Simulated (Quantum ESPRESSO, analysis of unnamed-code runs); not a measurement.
# Al2O3 (R-3c):V_O, the line between charges +2/+1 (Quantum ESPRESSO)

How strongly does a change of charge (+2/+1) at V_O couple to the lattice of Al2O3 (R-3c)? Model: a cell of 80 host atoms with 1 O taken out.

Main program and level: Quantum ESPRESSO 7.5; Quantum ESPRESSO plane-wave DFT, PBE, GBRV 1.5 PBE potentials; two charge states of a defect supercell and the line between their minima.

This is a report of a sequence of runs, with most program output left out.

## (1) Starting point

The cell holds 79 atoms: 32 Al and 47 O. Its edges and angles: a = 10.377 Å, b = 10.377 Å, c = 10.377 Å, α = 55.3°, β = 55.3°, γ = 55.3°. It derives from Al2O3. Nearest the centre at fractional (0.625, 0.278, 0.472): Al41 at 1.87 Å, Al2 at 1.89 Å, Al52 at 2.00 Å, Al53 at 2.01 Å, O16 at 2.54 Å, O79 at 2.59 Å, O57 at 2.64 Å, O18 at 2.65 Å. The cell carries charge +2.

The host's cell was relaxed beforehand at this level; the supercell's shortest repeat is 9.6 Å, and it is sampled at the zone centre.

## (2) Relaxation at charge +2

Each charge is relaxed from slightly displaced atoms, without symmetry and at a held total moment; a net charge is offset by a uniform background.

pw.in reads:

```
&CONTROL
  calculation = 'relax'
  prefix = 'pwscf'
  outdir = './tmp'
  pseudo_dir = './pseudo'
  tprnfor = .true.
  disk_io = 'low'
  nstep = 90
  forc_conv_thr = 0.00047
  etot_conv_thr = 0.0001
/
&SYSTEM
  ibrav = 0
  nat = 79
  ntyp = 2
  ecutwfc = 45
  ecutrho = 360
  nbnd = 196
  occupations = 'smearing'
  smearing = 'fd'
  degauss = 0.00073499
  tot_charge = 2
  nosym = .true.
/
&ELECTRONS
  conv_thr = 8d-08
  electron_maxstep = 100
  mixing_beta = 0.5
/
&IONS
  ion_dynamics = 'bfgs'
/
ATOMIC_SPECIES
Al    26.9815 al_pbe_v1.uspp.F.UPF
O     15.9990 o_pbe_v1.2.uspp.F.UPF
CELL_PARAMETERS angstrom
   4.8160594650    2.7805532811    8.7613170705
  -4.8160594650    2.7805532811    8.7613170705
   0.0000000000   -5.5611065621    8.7613170705
ATOMIC_POSITIONS crystal
Al     0.3240134996    0.3240096682    0.3232057761
Al     0.4237389428    0.4265127619    0.4263522381
[... 3 atom lines left out ...]
O      0.4715259380    0.1224474690    0.2802431221
O      0.0229158673    0.3757502686    0.2231806823
[... 3 atom lines left out ...]
Al     0.3205285842    0.3252943137    0.8242000952
[... 1 atom line left out ...]
Al     0.0743108847    0.0744121761    0.5719760613
Al     0.1760623366    0.1764102412    0.6759383335
[... 1 atom line left out ...]
O      0.4703443260    0.1282501391    0.7766098775
[... 1 atom line left out ...]
O      0.3735284686    0.2241766412    0.5282822240
[... 1 atom line left out ...]
O      0.2800339898    0.4717815782    0.6220276500
[... 4 atom lines left out ...]
O      0.2218214979    0.5294382933    0.3758923081
O      0.4724819527    0.6234218575    0.2784651615
[... 5 atom lines left out ...]
Al     0.4280671124    0.9247901812    0.9264432110
[... 5 atom lines left out ...]
O      0.3748350792    0.7201286775    0.5299006793
[... 2 atom lines left out ...]
Al     0.8234394212    0.3231612691    0.3248945288
Al     0.9221793199    0.4284014595    0.4283421406
[... 1 atom line left out ...]
Al     0.6769634069    0.1746064847    0.1780655091
O      0.7214479274    0.0272142855    0.3784764189
O      0.9739425610    0.1225393575    0.2780491172
O      0.5275883408    0.3749991511    0.2242933670
O      0.8736558079    0.2222595799    0.0277264321
O      0.7766807235    0.4724564618    0.1280150070
[... 2 atom lines left out ...]
Al     0.5734032583    0.0733784691    0.5744030728
Al     0.6741722489    0.1784659294    0.6784953986
O      0.7201123588    0.0283771841    0.8770879838
[... 1 atom line left out ...]
O      0.5259388993    0.3748203691    0.7254989786
O      0.8745983875    0.2215842974    0.5275293041
[... 3 atom lines left out ...]
Al     0.9253164535    0.9266904353    0.4273735700
Al     0.5733058523    0.5742460429    0.0741844373
Al     0.6787629300    0.6750986013    0.1750952201
O      0.7203346053    0.5282641093    0.3780269483
[... 5 atom lines left out ...]
Al     0.8214248867    0.8266843885    0.8218512387
[... 1 atom line left out ...]
Al     0.5708720451    0.5774437469    0.5734584875
[... 3 atom lines left out ...]
O      0.5274551662    0.8731018927    0.7233162975
[... 2 atom lines left out ...]
O      0.7804953290    0.9680135880    0.6280112352
K_POINTS gamma
```

Command:

```sh
$ OMP_NUM_THREADS=1 mpirun -n 8 pw.x -in pw.in > pw.out
```

The job ended after 4.5 min (8 MPI ranks of Arm Neoverse V1, shared host; peak memory 1.5 GiB).

Step by step:

```tsv
step	energy less that of the first step (eV)
0	0.0000
1	-2.1813
2	-2.8870
3	-3.0911
4	-3.2205
5	-3.2629
6	-3.3023
7	-3.3205
8	-3.3296
9	-3.3359
10	-3.3394
11	-3.3413
12	-3.3423
13	-3.3429
14	-3.3432
15	-3.3433
```

The atoms that moved most (Å):

```tsv
atom	dx	dy	dz	length
Al41	0.106	0.238	0.161	0.306
Al2	-0.246	0.024	-0.148	0.288
Al52	0.048	-0.127	-0.123	0.183
Al53	0.104	-0.100	0.100	0.175
O7	0.098	0.073	0.092	0.153
O79	-0.131	0.066	0.001	0.147
O56	0.048	0.089	-0.087	0.134
O25	-0.082	-0.036	-0.087	0.124
```

Levels next to the filling edge at the end (bands from 1, the run's own zero):

```tsv
spin	band	energy (eV)	filled by count
both	184	7.001	yes
both	185	7.004	yes
both	186	7.109	yes
both	187	7.128	yes
both	188	7.165	yes
both	189	10.905	no
both	190	13.361	no
both	191	14.432	no
both	192	14.967	no
both	193	15.237	no
```

First to last step the energy falls by 3.343 eV; the largest move, 0.31 Å, is that of Al41.

## (3) Relaxation at charge +1

The state with one electron more starts from the ideal cell with other random displacements.

pw.in reads:

```
&CONTROL
  calculation = 'relax'
  prefix = 'pwscf'
  outdir = './tmp'
  pseudo_dir = './pseudo'
  tprnfor = .true.
  disk_io = 'low'
  nstep = 90
  forc_conv_thr = 0.00047
  etot_conv_thr = 0.0001
/
&SYSTEM
  ibrav = 0
  nat = 79
  ntyp = 2
  ecutwfc = 45
  ecutrho = 360
  nbnd = 197
  occupations = 'smearing'
  smearing = 'fd'
  degauss = 0.00073499
  nspin = 2
  starting_magnetization(1) = 0.1667
  starting_magnetization(2) = 0.0833
  tot_magnetization = 1
  tot_charge = 1
  nosym = .true.
/
&ELECTRONS
  conv_thr = 8d-08
  electron_maxstep = 100
  mixing_beta = 0.3
/
&IONS
  ion_dynamics = 'bfgs'
/
ATOMIC_SPECIES
Al    26.9815 al_pbe_v1.uspp.F.UPF
O     15.9990 o_pbe_v1.2.uspp.F.UPF
CELL_PARAMETERS angstrom
   4.8160594650    2.7805532811    8.7613170705
  -4.8160594650    2.7805532811    8.7613170705
   0.0000000000   -5.5611065621    8.7613170705
ATOMIC_POSITIONS crystal
Al     0.3229200329    0.3231987503    0.3230972341
Al     0.4260050560    0.4274383662    0.4247170814
[... 13 atom lines left out ...]
O      0.4720112018    0.1259372127    0.7790856876
[... 24 atom lines left out ...]
Al     0.8239746936    0.3240998185    0.3234800134
[... 10 atom lines left out ...]
Al     0.5722472747    0.0734582607    0.5737675469
Al     0.6744570902    0.1789541184    0.6745630951
[... 25 atom lines left out ...]
O      0.7770567864    0.9731297853    0.6235199333
K_POINTS gamma
```

Elapsed: 7.5 min, on 8 MPI ranks; peak memory 2.1 GiB; 60 min of CPU time.

Relaxation path:

```tsv
step	energy less that of the first step (eV)
0	0.0000
1	-0.8583
2	-1.0843
3	-1.1391
4	-1.1660
5	-1.1778
6	-1.1852
7	-1.1889
8	-1.1912
9	-1.1925
10	-1.1932
11	-1.1935
12	-1.1937
```

The atoms that moved most (Å):

```tsv
atom	dx	dy	dz	length
Al53	0.069	-0.077	0.071	0.126
Al41	0.040	0.086	0.072	0.119
Al2	-0.094	-0.003	-0.070	0.117
Al52	0.034	-0.072	-0.049	0.093
O45	-0.051	-0.004	0.065	0.082
O16	0.007	0.062	-0.026	0.067
O54	0.013	-0.050	0.043	0.067
O76	0.044	-0.033	-0.034	0.064
```

Levels next to the filling edge at the end (bands from 1, the run's own zero):

```tsv
spin	band	energy (eV)	filled by count
up	185	6.959	yes
up	186	7.096	yes
up	187	7.096	yes
up	188	7.139	yes
up	189	9.498	yes
up	190	13.251	no
up	191	13.807	no
up	192	14.342	no
up	193	14.852	no
up	194	15.545	no
down	184	6.957	yes
down	185	6.963	yes
down	186	7.100	yes
down	187	7.101	yes
down	188	7.143	yes
down	189	10.972	no
down	190	13.383	no
down	191	14.565	no
down	192	14.945	no
down	193	15.209	no
```

First to last step the energy falls by 1.194 eV; the largest move, 0.13 Å, is that of Al53.

## (4) Single points along the line

The straight line between the two minima reduces the change of structure to one coordinate; points past both ends test how harmonic the wells are.

R(λ) = R₀ + λ (R₁ − R₀), centre of mass held: λ = 0 is the minimum of charge +1, λ = 1 that of charge +2. One of the runs, charge +2 at λ = 0:

pw.in reads:

```
&CONTROL
  calculation = 'scf'
  prefix = 'pwscf'
  outdir = './tmp'
  pseudo_dir = './pseudo'
  tprnfor = .true.
  disk_io = 'low'
/
&SYSTEM
  ibrav = 0
  nat = 79
  ntyp = 2
  ecutwfc = 45
  ecutrho = 360
  nbnd = 196
  occupations = 'smearing'
  smearing = 'fd'
  degauss = 0.00073499
  tot_charge = 2
  nosym = .true.
/
&ELECTRONS
  conv_thr = 8d-08
  electron_maxstep = 100
  mixing_beta = 0.5
  startingpot = 'file'
  startingwfc = 'file'
/
ATOMIC_SPECIES
Al    26.9815 al_pbe_v1.uspp.F.UPF
O     15.9990 o_pbe_v1.2.uspp.F.UPF
CELL_PARAMETERS angstrom
   4.8160594650    2.7805532811    8.7613170705
  -4.8160594650    2.7805532811    8.7613170705
   0.0000000000   -5.5611065621    8.7613170705
ATOMIC_POSITIONS crystal
Al     0.3225982532    0.3225805898    0.3227825669
Al     0.4133895199    0.4343298245    0.4224447955
[... 13 atom lines left out ...]
O      0.4754619308    0.1279133266    0.7707398063
[... 24 atom lines left out ...]
Al     0.8359939239    0.3278774322    0.3159468184
[... 10 atom lines left out ...]
Al     0.5696352789    0.0637964772    0.5804918802
Al     0.6797273589    0.1698146190    0.6865618317
[... 25 atom lines left out ...]
O      0.7738976401    0.9795865418    0.6224223163
K_POINTS gamma
```

Wall time 23 s (8 MPI ranks); peak memory 1.2 GiB; 3 min of CPU time.

Energies over each state's relaxed minimum (eV):

```tsv
λ	Q (amu½ Å)	charge +2	charge +1
-0.4	-0.717	1.7686	0.1499
0	0.000	0.9160	0.0000
0.5	0.896	0.2319	0.2240
1	1.792	0.0000	0.8687
1.4	2.509	0.1511	1.6425
```

The 8 points took 4.6 min together.

## (5) Configuration-coordinate diagram

Each curve is fitted by a parabola E = ½ Ω² Q² through its minimum; S = relaxation energy / ħΩ.

ΔQ = 1.792 amu½ Å, ΔR = 0.369 Å, modal mass 23.7 amu.

```tsv
state	ħΩ (meV)	relaxation energy (eV)	S	largest miss (meV)
charge +2	48.5	0.916	18.87	10.4
charge +1	46.9	0.869	18.52	23.2
```

## (6) Results

| Quantity | Value |
| --- | --- |
| ΔQ | 1.79 amu½ Å |
| relaxation energy of charge plus 2 | 0.92 eV |
| relaxation energy of charge plus 1 | 0.87 eV |
| Huang–Rhys factor of charge plus 1 | 18.5 |

The change of charge moves the atoms by ΔQ = 1.79 amu½ Å, and the cell's lattice takes up 0.92 eV (charge +2) and 0.87 eV (charge +1). From the minimum of charge +1 to that of charge +2 the largest moves are about 0.18 Å, by 2 Al atoms, 2.0 Å from the defect's centre. These are differences at fixed charge from uncorrected cell energies; ions beyond the cell can't answer, so in an ionic host they are too small. No level is placed here, since that needs the host's edges and a correction. The runs told in this session's steps took 17 min of wall time together, on 8 MPI ranks. Limits: one start from small random displacements, which can miss a deeper distorted minimum; one cell of 79 atoms at the zone centre, images 9.6 Å apart; that one point can miss the host's band edges, so a level near an edge may be bound by the sampling alone; PBE makes the gap too small and tends to spread out bound carriers.

[Logs are printed without paths, hosts, clocks, repeated set-up lines and the standing remarks that a program may print on its own settings, such as how far it seeks lower states.]

[Hosts, paths, dates, database ids (printed as entryN), source tags and the programs' standing remarks are cut or masked in the printed files.]
